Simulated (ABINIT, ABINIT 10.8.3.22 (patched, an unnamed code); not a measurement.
# TlBr (Pm-3m): G0W0 on several meshes in ABINIT

Aim: the GW shift of TlBr (Pm-3m) against the k mesh.

Method: PBE and many-body steps on it, plane waves, in ABINIT 10.8.3.22 (patched build).

## Step 1: Starting point

Symmetry: Pm-3m, No. 221, cubic system. The conventional cell has a = 3.980 Å, b = 3.980 Å, c = 3.980 Å, α = 90.00°, β = 90.00°, γ = 90.00°. Tl has 8 Br at 3.45 Å nearest. Br has 8 Tl at 3.45 Å nearest. Farther neighbours and most contacts between anions are not listed.

The cell and positions come from the Crystallography Open Database and are kept as given unless a step says otherwise. Spin-orbit coupling is left out unless a step names it.

## Step 2: Empty states on the mesh, 2×2×2 mesh, 122 bands

This step: ABINIT 10.8.3.22 (patched build); DFT, PBE, plane waves, norm-conserving pseudopotentials.

The sums over transitions need many empty states on a uniform mesh; this step solves for them.

Input file run.abi:

```
acell 3*1.0 Angstrom
rprim 
  3.980000000000 0.000000000000 0.000000000000
  0.000000000000 3.980000000000 0.000000000000
  0.000000000000 0.000000000000 3.980000000000
ntypat 2
znucl 81 35
natom 2
typat 1 2
xred 
  0.000000000000 0.000000000000 0.000000000000
  0.500000000000 0.500000000000 0.500000000000
pp_dirpath "pseudos"
pseudos "Tl.upf, Br.upf"
ecut 27
ngkpt 2 2 2
nshiftk 1
shiftk 0 0 0
kptopt 1
chksymbreak 0
iscf -2
irdden 1
istwfk *1
nband 122
nbdbuf 10
tolwfr 1e-09
nstep 60
prtvol 0
indata_prefix "in"
outdata_prefix "out"
tmpdata_prefix "tmp"
```

Run with:

```bash
> abinit run.abi > log
```

Numbers of over 12 decimals in the logs are rounded to 6 here.

The program printed:

```text
.Version 10.8.3.22 of ABINIT. v10.8.2 released Aug 2026.

 Symmetries : space group Pm -3 m (#221); Bravais cP (primitive cubic)
[... echo of the input left out ...]
== DATASET  1 ==================================================================
-   mpi_nproc: 1, omp_nthreads: -1 (-1 if OMP is not activated)

--- !DatasetInfo
iteration_state: {dtset: 1, }
dimensions: {natom: 2, nkpt: 4, mband: 122, nsppol: 1, nspinor: 1, nspden: 1, mpw: 2897, }
cutoff_energies: {ecut:  27.0, pawecutdg:  -1.0, }
[...]
2.79840    2.79840    2.82575    2.87128    2.87128    2.90420    2.90420    2.90420
   2.92484    2.92484    2.93833    2.93833    2.93833    3.00665    3.00709    3.00889
   3.01448    3.01539
 prteigrs : prtvol=0 or 1, do not print more k-points.

== END DATASET(S) ==============================================================
================================================================================

 -outvars: echo values of variables after computation  --------
            nband         122
             nkpt           4
          spgroup         221
 [... the other variables as echoed above ...]

 Calculation completed.
```

Elapsed: 39 s, on 1 MPI rank of Arm Neoverse V2, shared host; peak memory 0.08 GiB.

This step gave:

```
gap                                                           : 1.863 eV
k of the valence top                                          : 0.5, 0, 0
k of the conduction bottom                                    : 0.5, 0, 0
least direct gap                                              : 1.863 eV
k points computed                                             : 4
lowest point of the top converged band, above the valence top : 72.5347 eV
```

On this mesh the gap is 1.863 eV.

The density comes from a self-consistent run that is not shown.

## Step 3: Screening, 2×2×2 mesh, 51 bands, screening to 114.3 eV

The RPA dielectric matrix is built and inverted for each q.

This step: RPA screening on PBE, plane waves, norm-conserving pseudopotentials.

Changes to run.abi since step 2:

```diff
@@ -20,10 +20,11 @@
 chksymbreak 0
-iscf -2
-irdden 1
 istwfk *1
-nband 122
-nbdbuf 10
-tolwfr 1e-09
-nstep 60
-prtvol 0
+occopt 1
+irdwfk 1
+optdriver 3
+nband 51
+ecuteps 4.2
+inclvkb 2
+awtr 1
+symchi 1
 indata_prefix "in"
```

Run with:

```bash
> abinit run.abi > log
```

The program printed:

```text
.Version 10.8.3.22 of ABINIT. v10.8.2 released Aug 2026.

 Symmetries : space group Pm -3 m (#221); Bravais cP (primitive cubic)
[... echo of the input left out ...]
== DATASET  1 ==================================================================
-   mpi_nproc: 1, omp_nthreads: -1 (-1 if OMP is not activated)

--- !DatasetInfo
iteration_state: {dtset: 1, }
dimensions: {natom: 2, nkpt: 4, mband: 51, nsppol: 1, nspinor: 1, nspden: 1, mpw: 2897, }
cutoff_energies: {ecut:  27.0, pawecutdg:  -1.0, }
electrons: {nelect:   2.00000000E+01, charge:   0.00000000E+00, occopt:   1.00000000E+00, tsmear:   1.00000000E-02, }

 SCREENING: Calculation of the susceptibility and dielectric matrices

 Based on a program developped by R.W. Godby, V. Olevano, G. Onida, and L. Reining.
 Incorporated in ABINIT by V. Olevano, G.-M. Rignanese, and M. Torrent.
.Using double precision arithmetic ; gwpc =  8

[... cell and pseudopotentials left out ...]
--------------------------------------------------------------------------------

 ==== K-mesh for the wavefunctions ====
 Number of points in the irreducible wedge :     4
[... list of points left out ...]
 Together with 48 symmetry operations and time-reversal symmetry
 yields     8 points in the full Brillouin Zone.

 ==== Q-mesh for the screening function ====
 Number of points in the irreducible wedge :     4
[... list of points left out ...]
 Together with 48 symmetry operations and time-reversal symmetry
 yields     8 points in the full Brillouin Zone.

 setmesh: FFT mesh size selected  =    25x   25x   25
          total number of points  =        15625

 vcoul_init : cutoff-mode = AUXILIARY_FUNCTION
 q-points for optical limit:   1
     1)      0.000010    0.000020    0.000030

- screening: taking advantage of time-reversal symmetry
- Maximum band index for partially occupied states nbvw = 10
- Remaining bands to be divided among processors   nbcw = 41
- Number of bands treated by each node ~41

 Number of electrons calculated from density =   20.0000; Expected =   20.0000
 average of density, n =  0.047009
 r_s =    1.7189
 omega_plasma =   20.9145 [eV]

 calculating chi0 at frequencies [eV] :
  1    0.000000E+00    0.000000E+00
  2    0.000000E+00    2.091451E+01

--------------------------------------------------------------------------------
  q-point number  1        q = ( 0.000000, 0.000000, 0.000000) [r.l.u.]
--------------------------------------------------------------------------------
[... chi0 elements left out ...]
 For q-point:  0.000010 0.000020 0.000030
  dielectric constant =  15.9597
  dielectric constant without local fields =  18.1660

  Average fulfillment of the sum rule on Im[epsilon] for q-point    1 :     61.33  [%]
[... wings left out ...]
  q-point number  2        q = ( 0.500000, 0.000000, 0.000000) [r.l.u.]
--------------------------------------------------------------------------------
[... chi0 elements left out ...]
  Average fulfillment of the sum rule on Im[epsilon] for q-point    2 :     79.92  [%]

 [... 2 further q-points ...]
```

It took 4.7 s on 1 MPI rank; peak memory 0.12 GiB.

Numbers from this step:

* ε∞ with local fields, on this mesh, along the program's q direction: 15.96
* the same without local fields: 18.17
* plasma frequency: 20.91 eV
* plane waves in the screening matrix: 179

Local fields lower ε∞ by 12 %. On a Γ-centred mesh this coarse the value itself is usually too large, while a short band sum pulls it down.

## Step 4: 2×2×2

The self-energy is evaluated for the states that the input lists, and the levels follow from it, in one-shot runs by the linearised quasiparticle equation.

This step: G0W0 on PBE, plane waves, norm-conserving pseudopotentials.

Changes to run.abi since step 3:

```diff
@@ -23,8 +23,17 @@
 irdwfk 1
-optdriver 3
+optdriver 4
 nband 51
+gwcalctyp 0
+ecutsigx 27
+symsigma 1
+nkptgw 2
+kptgw 
+  0.5000000000 0.0000000000 0.0000000000
+  0.0000000000 0.0000000000 0.0000000000
+bdgw 
+  8 13
+  8 12
 ecuteps 4.2
-inclvkb 2
-awtr 1
-symchi 1
+irdscr 1
+ppmodel 1
 indata_prefix "in"
```

Run with:

```bash
> abinit run.abi > log
```

The program printed:

```text
.Version 10.8.3.22 of ABINIT. v10.8.2 released Aug 2026.

 Symmetries : space group Pm -3 m (#221); Bravais cP (primitive cubic)
[... echo of the input left out ...]
== DATASET  1 ==================================================================
-   mpi_nproc: 1, omp_nthreads: -1 (-1 if OMP is not activated)

--- !DatasetInfo
iteration_state: {dtset: 1, }
dimensions: {natom: 2, nkpt: 4, mband: 51, nsppol: 1, nspinor: 1, nspden: 1, mpw: 2897, }
cutoff_energies: {ecut:  27.0, pawecutdg:  -1.0, }
electrons: {nelect:   2.00000000E+01, charge:   0.00000000E+00, occopt:   1.00000000E+00, tsmear:   1.00000000E-02, }

 SIGMA: Calculation of the GW corrections

 Based on a program developped by R.W. Godby, V. Olevano, G. Onida, and L. Reining.
 Incorporated in ABINIT by V. Olevano, G.-M. Rignanese, and M. Torrent.
.Using double precision arithmetic ; gwpc =  8

[... cell and pseudopotentials left out ...]
--------------------------------------------------------------------------------

 ==== K-mesh for the wavefunctions ====
 Number of points in the irreducible wedge :     4
[... list of points left out ...]
 Together with 48 symmetry operations and time-reversal symmetry
 yields     8 points in the full Brillouin Zone.

 ==== Q-mesh for screening function ====
 Number of points in the irreducible wedge :     4
[... list of points left out ...]
 Together with 48 symmetry operations and time-reversal symmetry
 yields     8 points in the full Brillouin Zone.

 vcoul_init : cutoff-mode = AUXILIARY_FUNCTION
 q-points for optical limit:   1
     1)      0.000010    0.000020    0.000030
 setmesh: FFT mesh size selected  =    36x   36x   36
          total number of points  =        46656

 Number of electrons calculated from density =   20.0000; Expected =   20.0000
 average of density, n =  0.047009
 r_s =    1.7189
 omega_plasma =   20.9145 [eV]

 === KS Band Gaps ===
  >>>> For spin  1
   Minimum direct gap =   1.8632 [eV], located at k-point      :   0.5000  0.0000  0.0000
   Fundamental gap    =   1.8632 [eV], Top of valence bands at :   0.5000  0.0000  0.0000
                                       Bottom of conduction at :   0.5000  0.0000  0.0000
 SIGMA fundamental parameters:
 PLASMON POLE MODEL  1
 number of plane-waves for SigmaX                 2897
 number of plane-waves for SigmaC and W            179
 number of plane-waves for wavefunctions          2897
 number of bands                                    51
 number of independent spin polarizations            1
 number of spinorial components                      1
 number of k-points in IBZ                           4
 number of q-points in IBZ                           4
 number of symmetry operations                      48
 number of k-points in BZ                            8
 number of q-points in BZ                            8
 number of frequencies for dSigma/dE                 9
 frequency step for dSigma/dE [eV]                0.25
 number of omega for Sigma on real axis              0
 max omega for Sigma on real axis  [eV]           0.00
 zcut for avoiding poles [eV]                     0.10

 EPSILON^-1 parameters (SCR file):
 dimension of the eps^-1 matrix on file            179
 dimension of the eps^-1 matrix used               179
 number of plane-waves for wavefunctions          2897
 number of bands                                    51
 number of q-points in IBZ                           4
 number of frequencies                               2
 number of real frequencies                          1
 number of imag frequencies                          1

 matrix elements of self-energy operator (all in [eV])

 Perturbative Calculation

--- !SelfEnergy_ee
iteration_state: {dtset: 1, }
kpoint     : [   0.500,    0.000,    0.000, ]
spin       : 1
KS_gap     :    1.863
QP_gap     :    2.329
Delta_QP_KS:    0.466
data: !SigmaeeData |
     Band     E0 <VxcDFT>   SigX SigC(E0)      Z dSigC/dE  Sig(E)    E-E0       E
        8   1.391 -13.101 -16.613   3.283   0.781  -0.281 -13.279  -0.178   1.213
        9   1.391 -13.101 -16.613   3.283   0.781  -0.281 -13.279  -0.178   1.213
       10   2.190 -13.375 -15.870   2.209   0.793  -0.262 -13.601  -0.226   1.964
       11   4.053  -8.537  -5.207  -3.035   0.815  -0.227  -8.296   0.240   4.294
       12   7.964  -9.384  -5.600  -3.211   0.812  -0.232  -8.919   0.465   8.428
       13   7.964  -9.384  -5.600  -3.211   0.812  -0.232  -8.919   0.465   8.428

--- !SelfEnergy_ee
iteration_state: {dtset: 1, }
kpoint     : [   0.000,    0.000,    0.000, ]
spin       : 1
KS_gap     :    8.318
QP_gap     :    9.145
Delta_QP_KS:    0.827
data: !SigmaeeData |
     Band     E0 <VxcDFT>   SigX SigC(E0)      Z dSigC/dE  Sig(E)    E-E0       E
        8   0.893 -12.426 -16.077   3.278   0.779  -0.283 -12.717  -0.291   0.601
        9   0.893 -12.426 -16.077   3.278   0.779  -0.283 -12.717  -0.291   0.601
       10   0.893 -12.426 -16.077   3.278   0.779  -0.283 -12.717  -0.291   0.601
       11   9.211  -7.982  -3.334  -3.988   0.812  -0.231  -7.446   0.536   9.747
       12   9.211  -7.982  -3.334  -3.988   0.812  -0.231  -7.446   0.536   9.747

== END DATASET(S) ==============================================================
================================================================================

 -outvars: echo values of variables after computation  --------
           etotal      0.0000000000E+00
            nband          51
             nkpt           4
          spgroup         221
 [... the other variables as echoed above ...]

 Calculation completed.
```

Run time: 5.7 s. Hardware: 1 MPI rank; peak memory 0.14 GiB.

This step gave:

| Item | Value |
| --- | --- |
| G0W0 gap on the points computed | 2.330 eV |
| starting gap on the mesh | 1.863 eV |
| k of the valence top | 0.5, 0, 0 |
| k of the conduction bottom | 0.5, 0, 0 |
| Z at the valence top | 0.793 |
| Z at the conduction bottom | 0.815 |
| least direct G0W0 gap on the computed points | 2.330 eV |

The gap on the mesh goes from 1.86 eV to 2.33 eV, a correction of +0.47 eV.

## Step 5: Empty states on the mesh, 4×4×4 mesh, 55 bands

This step: DFT, PBE, plane waves, norm-conserving pseudopotentials.

Changes to run.abi since step 4:

```diff
@@ -15,3 +15,3 @@
 ecut 27
-ngkpt 2 2 2
+ngkpt 4 4 4
 nshiftk 1
@@ -20,20 +20,10 @@
 chksymbreak 0
+iscf -2
+irdden 1
 istwfk *1
-occopt 1
-irdwfk 1
-optdriver 4
-nband 51
-gwcalctyp 0
-ecutsigx 27
-symsigma 1
-nkptgw 2
-kptgw 
-  0.5000000000 0.0000000000 0.0000000000
-  0.0000000000 0.0000000000 0.0000000000
-bdgw 
-  8 13
-  8 12
-ecuteps 4.2
-irdscr 1
-ppmodel 1
+nband 55
+nbdbuf 4
+tolwfr 1e-09
+nstep 60
+prtvol 0
 indata_prefix "in"
```

Run with:

```bash
> abinit run.abi > log
```

The program printed:

```text
.Version 10.8.3.22 of ABINIT. v10.8.2 released Aug 2026.

 Symmetries : space group Pm -3 m (#221); Bravais cP (primitive cubic)
[... echo of the input left out ...]
== DATASET  1 ==================================================================
-   mpi_nproc: 1, omp_nthreads: -1 (-1 if OMP is not activated)

--- !DatasetInfo
iteration_state: {dtset: 1, }
dimensions: {natom: 2, nkpt: 10, mband: 55, nsppol: 1, nspinor: 1, nspden: 1, mpw: 2897, }
cutoff_energies: {ecut:  27.0, pawecutdg:  -1.0, }
[...]
1.15468    1.15468    1.20155    1.20155    1.20155    1.35438    1.37017    1.37017
   1.37017    1.38484    1.38484    1.38484    1.46491    1.46491    1.46491    1.57015
   1.57015    1.57015    1.57638    1.61121    1.61124    1.63351    1.63351
 prteigrs : prtvol=0 or 1, do not print more k-points.

== END DATASET(S) ==============================================================
================================================================================

 -outvars: echo values of variables after computation  --------
            nband          55
             nkpt          10
          spgroup         221
 [... the other variables as echoed above ...]

 Calculation completed.
```

Elapsed: 30 s, on 1 MPI rank; peak memory 0.08 GiB.

This step gave:

```
gap                                                           : 1.863 eV
k of the valence top                                          : 0.5, 0, 0
k of the conduction bottom                                    : 0.5, 0, 0
least direct gap                                              : 1.863 eV
k points computed                                             : 10
lowest point of the top converged band, above the valence top : 37.98 eV
```

On this mesh the gap is 1.863 eV.

## Step 6: Screening, 4×4×4 mesh, 51 bands, screening to 114.3 eV

This step: RPA screening on PBE, plane waves, norm-conserving pseudopotentials.

Changes to run.abi since step 5:

```diff
@@ -20,10 +20,11 @@
 chksymbreak 0
-iscf -2
-irdden 1
 istwfk *1
-nband 55
-nbdbuf 4
-tolwfr 1e-09
-nstep 60
-prtvol 0
+occopt 1
+irdwfk 1
+optdriver 3
+nband 51
+ecuteps 4.2
+inclvkb 2
+awtr 1
+symchi 1
 indata_prefix "in"
```

Run with:

```bash
> abinit run.abi > log
```

The program printed:

```text
.Version 10.8.3.22 of ABINIT. v10.8.2 released Aug 2026.

 Symmetries : space group Pm -3 m (#221); Bravais cP (primitive cubic)
[... echo of the input left out ...]
== DATASET  1 ==================================================================
-   mpi_nproc: 1, omp_nthreads: -1 (-1 if OMP is not activated)

--- !DatasetInfo
iteration_state: {dtset: 1, }
dimensions: {natom: 2, nkpt: 10, mband: 51, nsppol: 1, nspinor: 1, nspden: 1, mpw: 2897, }
cutoff_energies: {ecut:  27.0, pawecutdg:  -1.0, }
electrons: {nelect:   2.00000000E+01, charge:   0.00000000E+00, occopt:   1.00000000E+00, tsmear:   1.00000000E-02, }

 SCREENING: Calculation of the susceptibility and dielectric matrices

 Based on a program developped by R.W. Godby, V. Olevano, G. Onida, and L. Reining.
 Incorporated in ABINIT by V. Olevano, G.-M. Rignanese, and M. Torrent.
.Using double precision arithmetic ; gwpc =  8

[... cell and pseudopotentials left out ...]
--------------------------------------------------------------------------------

 ==== K-mesh for the wavefunctions ====
 Number of points in the irreducible wedge :    10
[... list of points left out ...]
 Together with 48 symmetry operations and time-reversal symmetry
 yields    64 points in the full Brillouin Zone.

 ==== Q-mesh for the screening function ====
 Number of points in the irreducible wedge :    10
[... list of points left out ...]
 Together with 48 symmetry operations and time-reversal symmetry
 yields    64 points in the full Brillouin Zone.

 setmesh: FFT mesh size selected  =    25x   25x   25
          total number of points  =        15625

 vcoul_init : cutoff-mode = AUXILIARY_FUNCTION
 q-points for optical limit:   1
     1)      0.000010    0.000020    0.000030

- screening: taking advantage of time-reversal symmetry
- Maximum band index for partially occupied states nbvw = 10
- Remaining bands to be divided among processors   nbcw = 41
- Number of bands treated by each node ~41

 Number of electrons calculated from density =   20.0000; Expected =   20.0000
 average of density, n =  0.047009
 r_s =    1.7189
 omega_plasma =   20.9145 [eV]

 calculating chi0 at frequencies [eV] :
  1    0.000000E+00    0.000000E+00
  2    0.000000E+00    2.091451E+01

--------------------------------------------------------------------------------
  q-point number  1        q = ( 0.000000, 0.000000, 0.000000) [r.l.u.]
--------------------------------------------------------------------------------
[... chi0 elements left out ...]
 For q-point:  0.000010 0.000020 0.000030
  dielectric constant =   6.5119
  dielectric constant without local fields =   7.6629

  Average fulfillment of the sum rule on Im[epsilon] for q-point    1 :     61.76  [%]
[... wings left out ...]
  q-point number  2        q = ( 0.250000, 0.000000, 0.000000) [r.l.u.]
--------------------------------------------------------------------------------
[... chi0 elements left out ...]
  Average fulfillment of the sum rule on Im[epsilon] for q-point    2 :     91.86  [%]

 [... 8 further q-points ...]
```

Run time: 29 s. Hardware: 1 MPI rank; peak memory 0.21 GiB.

This step gave:

```
ε∞ with local fields, on this mesh, along the program's q direction : 6.512
the same without local fields                                       : 7.663
plasma frequency                                                    : 20.91 eV
plane waves in the screening matrix                                 : 179
```

(Continued in part 2 of 2.)

[Paths, hosts, dates, memory and timing lines, banners, echoed tables and standing remarks are left out of the program output.]

[Logs are printed without paths, hosts, clocks, repeated set-up lines and the standing remarks that a program may print on its own settings, such as how far it seeks lower states.]

[Runs of the session that timed out or met a known fault of the program may be left out.]

[Hosts, paths, dates, database ids (printed as entryN), source tags and the programs' standing remarks are cut or masked in the printed files.]

[G0W0 gaps are taken among the corrected bands and points alone; a level outside them can change the order at an edge.]

[Where the unnamed code stands beside ABINIT at settings called matched, ABINIT's density can come from a denser mesh and the files from another edition; pairs whose starting gaps differed by over 0.03 eV were left out, so agreement reads better than it is.]
